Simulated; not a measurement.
## Magnetic state of CrSe2 from several starts

Does CrSe2 prefer parallel or opposed moments?

Calculated with an electronic-structure code; PBEsol with U = 3.5 eV on Cr d; plane-wave spin-polarised DFT, collinear, default PAW files, self-consistent single point.

## (1) The starting structure

It takes space group P-3m1 (No. 164, trigonal). The conventional cell has a = 3.528 Å, b = 3.528 Å, c = 5.773 Å, α = 90.00°, β = 90.00°, γ = 120.00°. Cr has 6 Se at 2.49 Å nearest. Nearest to Se lie 3 Cr at 2.49 Å. Farther neighbours and most contacts between anions are not listed.

## (2) Start 1: ferro +

The first start has every moment pointing the same way.

input.yaml

```yaml
crystal:
  lattice:
    - [3.5280658036, 0.0, 0.0]
    - [-1.7640329018, 3.0553946121, 0.0]
    - [0.0, 0.0, 5.7730268628]
  atoms:
    - { symbol: Cr, position: [0.0, 0.0, 0.0], spin: 3.0 }
    - { symbol: Se, position: [0.66666667, 0.33333333, 0.75285101] }
    - { symbol: Se, position: [0.33333333, 0.66666667, 0.24714899] }
magnetization:
  spin_polarized: true
kpoints:
  mp_grid: { grid: [8, 8, 4] }
hamiltonian:
  xc: pbesol
  hubbard: { sites: [{ species: Cr, l: d, u_eff: 3.5 }] }
scf:
  occupations: { method: fermi_dirac, width: 0.02 }
checkpoint:
  write: ground.run
  compress: false
  write_wavefunctions: false
  write_every: 100000
```

Command:

```sh
$ dft run input.yaml --threads 2 --pin off --max-ram 5120MiB --backend cpu --events-out ev --progress --plain --runs-dir out
```

Numbers of over 12 decimals in the logs are rounded to 6 here.

Log:

```text
Cr: projections on atomic orbitals take those of the free atom [Ne] 3s2 3p6 3d5 4s1, of charge +0.00 (hamiltonian.pseudopotentials.projection_atoms); the dataset's partial waves leave at most 7.0e-7 of an orbital's norm unspanned inside its sphere
Se: projections on atomic orbitals take those of the free atom [Ar] 3d10 4s2 4p4, of charge +0.00 (hamiltonian.pseudopotentials.projection_atoms); the dataset's partial waves leave at most 2.3e-6 of an orbital's norm unspanned inside its sphere
Engine: dft, aarch64-unknown-linux-gnu
Pseudopotentials: kind: paw
Pseudopotential: Cr, paw, valence charge 14, recommended cutoff 420 eV (normal), Cr.paw
Pseudopotential: Se, paw, valence charge 16, recommended cutoff 420 eV (normal), Se.paw
Functional definition: PBEsol
  exchange = pbesol_x
  correlation = pbesol_c
Crystal: 3 atoms, lattice volume = 62.231 Å³
Basis set: ecut = 420 eV, 1213 PW (Γ)
Bands: 30, of which v1, the nominal top of the filled ones, is band 23 counted from 1 (22 counted from 0)
Symmetry: 12 space group operations
Space group: P-3m1 (ITA 164), of the structure as read, at distance tolerance 4.0e-5 Å
Magnetic group: BNS 164.85 (UNI 1315), of the structure as read, at distance tolerance 4.0e-5 Å
k-points: 35 of 256
Non-local potential: Cr, projectors of the file, l = 0: 3, l = 1: 2, l = 2: 3, l = 3: 1
Non-local potential: Se, projectors of the file, l = 0: 2, l = 1: 2, l = 2: 3, l = 3: 1
PAW form: soft (Blöchl's): semilocal exchange-correlation on the pseudo side does not see the compensation charge
PAW frozen core: Cr, regenerated for the run's functional, and the local potential with it (the file was generated under x = pbe(κ = 0.804, μ = 0.219515), c = pbe(β = 0.066725))
PAW frozen core: Se, regenerated for the run's functional, and the local potential with it (the file was generated under x = pbe(κ = 0.804, μ = 0.219515), c = pbe(β = 0.066725))
PAW one-centre angular grid: Cr, 590 points (default); XC on 64 Gauss nodes
PAW one-centre angular grid: Se, 590 points (default); XC on 64 Gauss nodes
Initial density: superposition of atomic densities (chi_scale 0.1, normalization cell, long waves kept (reshape's long-wave potential 0.06 eV rms))
Starting moments: Σ|m| = 3 μB on 1 of 3 sites
Initial wavefunctions: pseudopotential atomic-orbital guess
Functional: x = pbesol(κ = 0.804, μ = 0.123457), c = pbesol(β = 0.046)
SCF iter   1: F=—  HF=-14196.312272 eV  |F-HF|=—  |Δ(HF+E_count)|=         —  Δρ=3.00e-2 (↑3.00e-2 ↓2.49e-2)  dr2=2.12e0  dr2_m=2.09e-1  M=2.634 μB ∫|m|=3.826 μB  β_m=1.00  ethr=3.10e-3  ⟨swp⟩=5.5  Hψ=7807  notcnv=0
preconditioner: auto → Resta (q_TF=auto, 2.594 Å⁻¹)  ε∞=5.3  [insulator: Δε(μ)=0.106 eV  Ē_g=9.605 eV  σ=0.020 eV  W_gap=0.77  n_scr=22 (ndim 8)  ℏωp=20.0 eV  f_vac=0.020  D(μ)=0.46/eV (n_scr^D=2)  ε∞_Penn≈5.3]
spin=Collinear: Resta preconditioning applied to the charge; magnetization (m = ρ↑ − ρ↓) channel mixes plain (no charge-response kernel on spin).
SCF iter   2: F=—  HF=-14196.492226 eV  |F-HF|=—  |Δ(HF+E_count)|=   1.80e-1  Δρ=1.57e-2 (↑1.57e-2 ↓1.54e-2)  dr2=9.42e-1  dr2_m=9.29e-3  M=2.565 μB ∫|m|=4.097 μB  β_m=1.00  ethr=3.10e-3  ⟨swp⟩=2.0  Hψ=3026  notcnv=0  defer=131
preconditioner: auto → Kerker (q_TF=auto, 2.594 Å⁻¹)  [metal: Δε(μ)=0.019 eV  Ē_g=9.747 eV  σ=0.020 eV  W_gap=0.23  n_scr=22 (ndim 8)  ℏωp=20.0 eV  f_vac=0.020  D(μ)=1.80/eV (n_scr^D=10)]
spin=Collinear: Kerker preconditioning applied to the charge; magnetization (m = ρ↑ − ρ↓) channel mixes plain (no charge-response kernel on spin).
SCF iter   3: F=—  HF=-14196.325978 eV  |F-HF|=—  |Δ(HF+E_count)|=   1.66e-1  Δρ=5.59e-3 (↑4.55e-3 ↓5.59e-3)  dr2=3.78e-2  dr2_m=2.67e-3  M=2.532 μB ∫|m|=4.199 μB  β_m=1.00  ethr=2.05e-3  ⟨swp⟩=2.1  Hψ=2862  notcnv=0  defer=132
SCF iter   4: F=—  HF=-14196.372917 eV  |F-HF|=—  |Δ(HF+E_count)|=   4.69e-2  Δρ=2.68e-3 (↑2.65e-3 ↓2.68e-3)  dr2=1.23e-2  dr2_m=2.53e-4  M=2.537 μB ∫|m|=4.221 μB  β_m=1.00  ethr=8.22e-5  ⟨swp⟩=2.3  Hψ=3162  notcnv=0  defer=134
SCF iter   5: F=—  HF=-14196.408320 eV  |F-HF|=—  |Δ(HF+E_count)|=   3.54e-2  Δρ=8.58e-4 (↑8.58e-4 ↓8.35e-4)  dr2=1.65e-3  dr2_m=7.75e-5  M=2.549 μB ∫|m|=4.217 μB  β_m=0.30  ethr=2.68e-5  ⟨swp⟩=2.8  Hψ=4004  notcnv=0  defer=134
Mixer restart at iter 5: flushing history
spin-set hold released at iteration 5 (site moments contracting): the magnetisation degrees of freedom join the quasi-Newton model from the next iteration; the mixer history was flushed
SCF iter   6: F=—  HF=-14196.430794 eV  |F-HF|=—  |Δ(HF+E_count)|=   2.25e-2  Δρ=8.03e-4 (↑8.03e-4 ↓7.12e-4)  dr2=4.81e-4  dr2_m=2.07e-4  M=2.553 μB ∫|m|=4.198 μB  β_m=0.65  ethr=3.58e-6  ⟨swp⟩=2.0  Hψ=3780  notcnv=0  defer=134
SCF iter   7: F=—  HF=-14196.462050 eV  |F-HF|=—  |Δ(HF+E_count)|=   3.13e-2  Δρ=1.13e-3 (↑9.48e-4 ↓1.13e-3)  dr2=1.06e-3  dr2_m=3.36e-4  M=2.579 μB ∫|m|=4.131 μB  β_m=0.68  ethr=1.05e-6  ⟨swp⟩=2.2  Hψ=3967  notcnv=0  defer=133
SCF iter   8: F=—  HF=-14196.463295 eV  |F-HF|=—  |Δ(HF+E_count)|=   1.25e-3  Δρ=1.82e-3 (↑1.82e-3 ↓3.52e-4)  dr2=1.66e-3  dr2_m=6.55e-4  M=2.577 μB ∫|m|=4.098 μB  β_m=0.84  ethr=1.05e-6  ⟨swp⟩=2.0  Hψ=4181  notcnv=0  defer=134
SCF iter   9: F=—  HF=-14196.463876 eV  |F-HF|=—  |Δ(HF+E_count)|=   5.80e-4  Δρ=4.69e-4 (↑4.69e-4 ↓3.01e-4)  dr2=7.42e-5  dr2_m=7.62e-5  M=2.584 μB ∫|m|=4.078 μB  β_m=0.76  ethr=1.05e-6  ⟨swp⟩=2.0  Hψ=3868  notcnv=0  defer=134
SCF iter  10: F=—  HF=-14196.463838 eV  |F-HF|=—  |Δ(HF+E_count)|=   3.77e-5  Δρ=1.64e-4 (↑2.93e-5 ↓1.64e-4)  dr2=2.95e-5  dr2_m=4.54e-6  M=2.587 μB ∫|m|=4.063 μB  β_m=0.88  ethr=1.61e-7  ⟨swp⟩=2.0  Hψ=3590  notcnv=0  defer=134
SCF iter  11: F=—  HF=-14196.463848 eV  |F-HF|=—  |Δ(HF+E_count)|=   9.52e-6  Δρ=4.09e-5 (↑2.86e-5 ↓4.09e-5)  dr2=6.53e-6  dr2_m=5.65e-8  M=2.587 μB ∫|m|=4.058 μB  β_m=0.88  ethr=6.41e-8  ⟨swp⟩=2.3  Hψ=2860  notcnv=0  defer=134
SCF iter  12: F=—  HF=-14196.463847 eV  |F-HF|=—  |Δ(HF+E_count)|=   2.49e-7  Δρ=1.23e-5 (↑1.23e-5 ↓8.94e-6)  dr2=4.76e-7  dr2_m=4.46e-9  M=2.587 μB ∫|m|=4.056 μB  β_m=0.94  ethr=1.42e-8  ⟨swp⟩=1.5  Hψ=2147  notcnv=0  defer=134
SCF iter  13: F=—  HF=-14196.463847 eV  |F-HF|=—  |Δ(HF+E_count)|=   1.76e-8  Δρ=1.35e-5 (↑1.35e-5 ↓5.25e-6)  dr2=3.97e-7  dr2_m=1.18e-8  M=2.587 μB ∫|m|=4.056 μB  β_m=0.97  ethr=1.04e-9  ⟨swp⟩=2.0  Hψ=2482  notcnv=0  defer=134
SCF iter  14: F=-14196.463847 eV  HF=-14196.463847 eV  |F-HF|=1.75e-8  |Δ(HF+E_count)|=   3.42e-8  Δρ=3.23e-6 (↑3.23e-6 ↓1.17e-6)  dr2=2.54e-8  dr2_m=1.11e-9  M=2.587 μB ∫|m|=4.056 μB  ethr=2.17e-10  ⟨swp⟩=1.0  Hψ=4387  notcnv=0
SCF 1 converged in 14 iterations: F = -14196.463847 eV  dr2 = 2.54e-8
  greatest PAW one-centre occupation: 1.000 electrons in one spin orbital (limit 2), on the Cr atom at site 0 (counted from 0), in its partial waves of l = 0
SCF converged after 14 iterations
Magnetization: 2.5868 μB (24.2934 up, 21.7066 down)
Absolute magnetization: 4.0219 μB (∫|ρ↑−ρ↓|, with the PAW one-centre terms)
Spin contamination: 0.4639 ħ² per cell (⟨S²⟩ above its minimum at these occupations)
Per-site moments (μB) at R_I (Å): [(2.964437, 1.025860), (-0.254026, 1.025860), (-0.254026, 1.025860)]
Free energy (F): -14196.463847 eV
Harris-Foulkes:  -14196.463847 eV  (|F-HF|=1.75e-8)
Internal energy: -14196.462562 eV  (E = F + TS)
E sigma→0 (E₀):  -14196.463205 eV
Entropy (-TS):   -0.001285 eV (-0.428 meV/atom)
Fermi energy:    9.226473 eV
--- Per-component energies (eV) ---
  E_band       = -989.474834
  E_kinetic    = 578.966614
  E_local      = -6650.983785  (includes V_loc(G=0)·N_el)
  E_nonlocal   = -1100.404004
  E_hartree    = 3183.573327
  E_xc         = -344.097949
  E_vxc        = -372.156359  (∫ρ·V_xc dr)
  E_hubbard    = 2.062541  (on-site DFT+U / exact-exchange correction)
  E_vhub       = -4.385256  (the Hubbard potential's part of the band-sum identity)
  E_paw        = -4906.137764  (= ΣΔE_a)
  E_vpaw       = 192.350972  (= ΣTr[D̂ρ^β])
  E_aug_tail   = -0.000850  (compensation charges beyond the density's cutoff)
  E_ewald      = -4961.617592
  E_core_change = 2.176900  (= ΣΔE_core)
  E_smearing   = -0.001285  (= −TS)
  E_closure    = 0.000000  (closes the sum)
  Σ components = -14196.463847   (vs F -14196.463847, Δ=0.00e0)
Occupation matrices written to <dir>
```

Elapsed: 4.1 s, on 2 threads of Arm Neoverse V2, shared host; peak memory 0.42 GiB; 7.9 s of CPU time.

Site moment by atom:

```
atom  site moment (μB)
 Cr1              2.96
 Se2             -0.25
 Se3             -0.25
```

The run ends ferromagnetic, with moments up to 2.96 μB.

## (3) Order 2, typed as antiferro q=(0,1/2,0) +−

Wavevectors q are in fractions of the reciprocal vectors of the first cell as typed.

Opposed moments come next; the k mesh has the same density, so that energies compare.

The shells start from the occupation matrices of the lowest run so far, in the hope that the orders share one orbital state.

The cell is doubled to 6 atoms to hold this order.

input.yaml

```yaml
crystal:
  lattice:
    - [3.5280658036, 0.0, 0.0]
    - [-3.5280658036, 6.1107892242, 0.0]
    - [0.0, 0.0, 5.7730268628]
  atoms:
    - { symbol: Cr, position: [0.0, 0.0, 0.0], spin: 3.0 }
    - { symbol: Cr, position: [0.0, 0.5, 0.0], spin: -3.0 }
    - { symbol: Se, position: [0.66666667, 0.166666665, 0.75285101] }
    - { symbol: Se, position: [0.66666667, 0.666666665, 0.75285101] }
    - { symbol: Se, position: [0.33333333, 0.333333335, 0.24714899] }
    - { symbol: Se, position: [0.33333333, 0.833333335, 0.24714899] }
magnetization:
  spin_polarized: true
kpoints:
  mp_grid: { grid: [8, 4, 4] }
hamiltonian:
  xc: pbesol
  hubbard:
    occupation_matrices:
      a0_more:
        matrix:
          - [0.9652, 0.0, 0.0, 0.0, 0.0]
          - [0.0, 0.7134, 0.0, 0.0, -0.1677]
          - [0.0, 0.0, 0.7134, -0.1677, 0.0]
          - [0.0, 0.0, -0.1677, 0.852, 0.0]
          - [0.0, -0.1677, 0.0, 0.0, 0.852]
      a0_less:
        matrix:
          - [0.0671, 0.0, 0.0, 0.0, 0.0]
          - [0.0, 0.2101, 0.0, 0.0, 0.0985]
          - [0.0, 0.0, 0.2101, 0.0985, 0.0]
          - [0.0, 0.0, 0.0985, 0.1399, 0.0]
          - [0.0, 0.0985, 0.0, 0.0, 0.1399]
    sites:
      - { site: 0, l: d, u_eff: 3.5, starting_ns: [{ spin: up, occupation_matrix: a0_more }, { spin: down, occupation_matrix: a0_less }] }
      - { site: 1, l: d, u_eff: 3.5, starting_ns: [{ spin: up, occupation_matrix: a0_less }, { spin: down, occupation_matrix: a0_more }] }
scf:
  occupations: { method: fermi_dirac, width: 0.02 }
  lower_state_search: "off"
checkpoint:
  write: ground.run
  compress: false
  write_wavefunctions: false
  write_every: 100000
```

Log:

```text
[...]
Crystal: 6 atoms, lattice volume = 124.462 Å³
Basis set: ecut = 420 eV, 2457 PW (Γ)
Bands: 59, of which v1, the nominal top of the filled ones, is band 46 counted from 1 (45 counted from 0)
Symmetry: 4 space group operations
[...]
k-points: 46 of 128
[...]
Starting moments: Σ|m| = 6 μB on 2 of 6 sites
Starting magnetic order: antiferromagnet; a translation exchanges its spin sublattices: spin-degenerate at every k-point
[...]
SCF iter   1: F=—  HF=-28393.023449 eV  |F-HF|=—  |Δ(HF+E_count)|=         —  Δρ=2.86e-2 (↑2.86e-2 ↓2.86e-2)  dr2=3.74e0  dr2_m=4.28e-1  M=0.000 μB ∫|m|=6.858 μB  β_m=1.00  ethr=3.10e-3  ⟨swp⟩=5.7  Hψ=8917  notcnv=0  defer=30
[...]
SCF iter  14: F=-28392.741731 eV  HF=-28392.741731 eV  |F-HF|=2.84e-10  |Δ(HF+E_count)|=   9.30e-8  Δρ=1.80e-6 (↑1.80e-6 ↓1.80e-6)  dr2=9.25e-9  dr2_m=1.97e-9  M=0.000 μB ∫|m|=7.174 μB  ethr=1.09e-10  ⟨swp⟩=1.1  Hψ=6045  notcnv=0
SCF 1 converged in 14 iterations: F = -28392.741731 eV  dr2 = 9.25e-9
[...]
SCF converged after 14 iterations
Magnetization: 0.0000 μB (46.0000 up, 46.0000 down)
Absolute magnetization: 7.1697 μB (∫|ρ↑−ρ↓|, with the PAW one-centre terms)
[...]
Per-site moments (μB) at R_I (Å): [(2.900620, 1.025860), (-2.900620, 1.025860), (-0.060027, 1.025860), (0.060027, 1.025860), (0.060027, 1.025860), (-0.060027, 1.025860)]
Free energy (F): -28392.741731 eV
[...]
Internal energy: -28392.735521 eV  (E = F + TS)
E sigma→0 (E₀):  -28392.738626 eV
Entropy (-TS):   -0.006210 eV (-1.035 meV/atom)
Fermi energy:    9.317299 eV
[...]
--- Specified on-site occupations, and those of the state reported ---
  electrons in the specified blocks: 9.7262 specified, 9.7153 found
  site 0 (l=d) ↑: largest change of an orbital's occupation 0.0327; electrons 4.0960 specified, 4.0572 found; spectral distance 0.0346
  site 1 (l=d) ↓: largest change of an orbital's occupation 0.0327; electrons 4.0960 specified, 4.0572 found; spectral distance 0.0346
[...]
Occupation matrices written to <dir>
```

Run time: 11 s. Hardware: 2 threads; peak memory 0.78 GiB.

Site moment by atom:

```
atom  site moment (μB)
 Cr1              2.90
 Cr2             -2.90
 Se3             -0.06
 Se4              0.06
 Se5              0.06
 Se6             -0.06
```

The run ends antiferromagnetic, with moments up to 2.90 μB, 31.0 meV an atom above the first run in free energy.

## (4) Order 3, typed as antiferro q=(0,1/2,1/2) +−

A self-consistent run from these starting moments shows which magnetic state they lead to.

The shells start from the occupation matrices of the lowest run so far, in the hope that the orders share one orbital state.

The cell is doubled to 6 atoms to hold this order.

This run holds the same structure in another cell (c 5.773 → 6.766 Å, α 90.0 → 58.6°, β 90.0 → 105.1°).

input.yaml, the sections that differ from step 3:

```yaml
crystal:
  lattice:
    - [3.5280658036, 0.0, 0.0]
    - [-3.5280658036, 6.1107892242, 0.0]
    - [-1.7640329018, 3.0553946121, 5.7730268628]
  atoms:
    - { symbol: Cr, position: [0.0, 0.0, 0.0], spin: 3.0 }
    - { symbol: Cr, position: [0.0, 0.5, 0.0], spin: -3.0 }
    - { symbol: Se, position: [0.66666667, 0.79024116, 0.75285101] }
    - { symbol: Se, position: [0.66666667, 0.29024116, 0.75285101] }
    - { symbol: Se, position: [0.33333333, 0.20975884, 0.24714899] }
    - { symbol: Se, position: [0.33333333, 0.70975884, 0.24714899] }
kpoints:
  mp_grid: { grid: [8, 4, 8] }
# magnetization, hamiltonian, scf, checkpoint: as in step 3
```

Log:

```text
[...]
Crystal: 6 atoms, lattice volume = 124.462 Å³
Basis set: ecut = 420 eV, 2429 PW (Γ)
Bands: 59, of which v1, the nominal top of the filled ones, is band 46 counted from 1 (45 counted from 0)
Symmetry: 4 space group operations
[...]
k-points: 78 of 256
[...]
Starting moments: Σ|m| = 6 μB on 2 of 6 sites
[...]
Free energy (F): -28392.735761 eV
[...]
Internal energy: -28392.731531 eV  (E = F + TS)
E sigma→0 (E₀):  -28392.733646 eV
Entropy (-TS):   -0.004230 eV (-0.705 meV/atom)
Fermi energy:    9.240247 eV
[...]
--- Specified on-site occupations, and those of the state reported ---
  electrons in the specified blocks: 9.7262 specified, 9.7171 found
[...]
Occupation matrices written to <dir>
[key lines of the parts left out:]
SCF converged after 14 iterations
Magnetization: 0.0000 μB (46.0000 up, 46.0000 down)
```

Run time: 18 s. Hardware: 2 threads; peak memory 1.1 GiB; 35 s of CPU time.

Site moment by atom:

```
atom  site moment (μB)
 Cr1              2.90
 Cr2             -2.90
 Se3              0.04
 Se4             -0.04
 Se5              0.04
 Se6             -0.04
```

The run ends antiferromagnetic, with moments up to 2.90 μB, 32.0 meV an atom above the first run in free energy.

## (5) Order 4, typed as antiferro q=(0,0,1/2) +−

A self-consistent run from these starting moments shows which magnetic state they lead to.

The shells start from the occupation matrices of the lowest run so far, in the hope that the orders share one orbital state.

The cell is doubled to 6 atoms to hold this order.

This run holds the same structure in another cell (b 7.056 → 3.528 Å, c 6.766 → 11.546 Å, α 58.6 → 90.0°, β 105.1 → 90.0°).

input.yaml, the sections that differ from step 4:

```yaml
crystal:
  lattice:
    - [3.5280658036, 0.0, 0.0]
    - [-1.7640329018, 3.0553946121, 0.0]
    - [0.0, 0.0, 11.5460537256]
  atoms:
    - { symbol: Cr, position: [0.0, 0.0, 0.0], spin: 3.0 }
    - { symbol: Cr, position: [0.0, 0.0, 0.5], spin: -3.0 }
    - { symbol: Se, position: [0.66666667, 0.33333333, 0.376425505] }
    - { symbol: Se, position: [0.66666667, 0.33333333, 0.876425505] }
    - { symbol: Se, position: [0.33333333, 0.66666667, 0.123574495] }
    - { symbol: Se, position: [0.33333333, 0.66666667, 0.623574495] }
kpoints:
  mp_grid: { grid: [8, 8, 2] }
# magnetization, hamiltonian, scf, checkpoint: as in step 4
```

Log:

```text
[...]
Crystal: 6 atoms, lattice volume = 124.462 Å³
Basis set: ecut = 420 eV, 2409 PW (Γ)
Bands: 59, of which v1, the nominal top of the filled ones, is band 46 counted from 1 (45 counted from 0)
Symmetry: 12 space group operations
[...]
k-points: 20 of 128
[...]
Starting moments: Σ|m| = 6 μB on 2 of 6 sites
[...]
Free energy (F): -28392.927802 eV
[...]
Internal energy: -28392.924740 eV  (E = F + TS)
E sigma→0 (E₀):  -28392.926271 eV
Entropy (-TS):   -0.003062 eV (-0.510 meV/atom)
Fermi energy:    9.324233 eV
[...]
--- Specified on-site occupations, and those of the state reported ---
  electrons in the specified blocks: 9.7262 specified, 9.7189 found
[...]
Occupation matrices written to <dir>
[key lines of the parts left out:]
SCF converged after 12 iterations
Magnetization: 0.0000 μB (46.0000 up, 46.0000 down)
```

Elapsed: 5.8 s, on 2 threads; peak memory 0.57 GiB; 11 s of CPU time.

The run ends antiferromagnetic, with moments up to 3.00 μB.

## (6) Order 5, typed as ferro +

An open shell under U can end in several orbital states, so this order is run again from the occupation matrices of the lowest run so far.

input.yaml

```yaml
crystal:
  lattice:
    - [3.5280658036, 0.0, 0.0]
    - [-1.7640329018, 3.0553946121, 0.0]
    - [0.0, 0.0, 5.7730268628]
  atoms:
    - { symbol: Cr, position: [0.0, 0.0, 0.0], spin: 3.0 }
    - { symbol: Se, position: [0.66666667, 0.33333333, 0.75285101] }
    - { symbol: Se, position: [0.33333333, 0.66666667, 0.24714899] }
magnetization:
  spin_polarized: true
kpoints:
  mp_grid: { grid: [8, 8, 4] }
hamiltonian:
  xc: pbesol
  hubbard:
    occupation_matrices:
      a0_more:
        matrix:
          - [0.9672, 0.0, 0.0, 0.0, 0.0]
          - [0.0, 0.7195, 0.0, 0.0, -0.1623]
          - [0.0, 0.0, 0.7195, -0.1623, 0.0]
          - [0.0, 0.0, -0.1623, 0.8543, 0.0]
          - [0.0, -0.1623, 0.0, 0.0, 0.8543]
      a0_less:
        matrix:
          - [0.0647, 0.0, 0.0, 0.0, 0.0]
          - [0.0, 0.2049, 0.0, 0.0, 0.0946]
          - [0.0, 0.0, 0.2049, 0.0946, 0.0]
          - [0.0, 0.0, 0.0946, 0.1351, 0.0]
          - [0.0, 0.0946, 0.0, 0.0, 0.1351]
    sites:
      - { site: 0, l: d, u_eff: 3.5, starting_ns: [{ spin: up, occupation_matrix: a0_more }, { spin: down, occupation_matrix: a0_less }] }
scf:
  occupations: { method: fermi_dirac, width: 0.02 }
  lower_state_search: "off"
checkpoint:
  write: ground.run
  compress: false
  write_wavefunctions: false
  write_every: 100000
```

Log:

```text
[...]
Crystal: 3 atoms, lattice volume = 62.231 Å³
Basis set: ecut = 420 eV, 1213 PW (Γ)
Bands: 30, of which v1, the nominal top of the filled ones, is band 23 counted from 1 (22 counted from 0)
Symmetry: 12 space group operations
[...]
k-points: 35 of 256
[...]
Starting moments: Σ|m| = 3 μB on 1 of 3 sites
[...]
Free energy (F): -14196.463847 eV
[...]
Internal energy: -14196.462562 eV  (E = F + TS)
E sigma→0 (E₀):  -14196.463205 eV
Entropy (-TS):   -0.001286 eV (-0.429 meV/atom)
Fermi energy:    9.226513 eV
[...]
--- Specified on-site occupations, and those of the state reported ---
  electrons in the specified blocks: 4.8595 specified, 4.8631 found
[...]
Occupation matrices written to <dir>
[key lines of the parts left out:]
SCF converged after 13 iterations
Magnetization: 2.5868 μB (24.2934 up, 21.7066 down)
```

It took 4.3 s on 2 threads; peak memory 0.41 GiB; 8.3 s of CPU time.

The run ends ferromagnetic, with moments up to 2.96 μB.

It ends on the same state as the earlier run of this order.

(Part 1 of 2 ends here.)

[Logs and program files are shortened in this print: banners, set-up blocks, solver, clock and traceback lines can be left out without a mark of their own.]

[Logs are printed without paths, hosts, clocks, repeated set-up lines and the standing remarks that a program may print on its own settings, such as how far it seeks lower states.]

[Hosts, paths, dates, database ids (printed as entryN), source tags and the programs' standing remarks are cut or masked in the printed files.]

[Where a cell is said to come from a database of computed structures, the database is the Materials Project.]
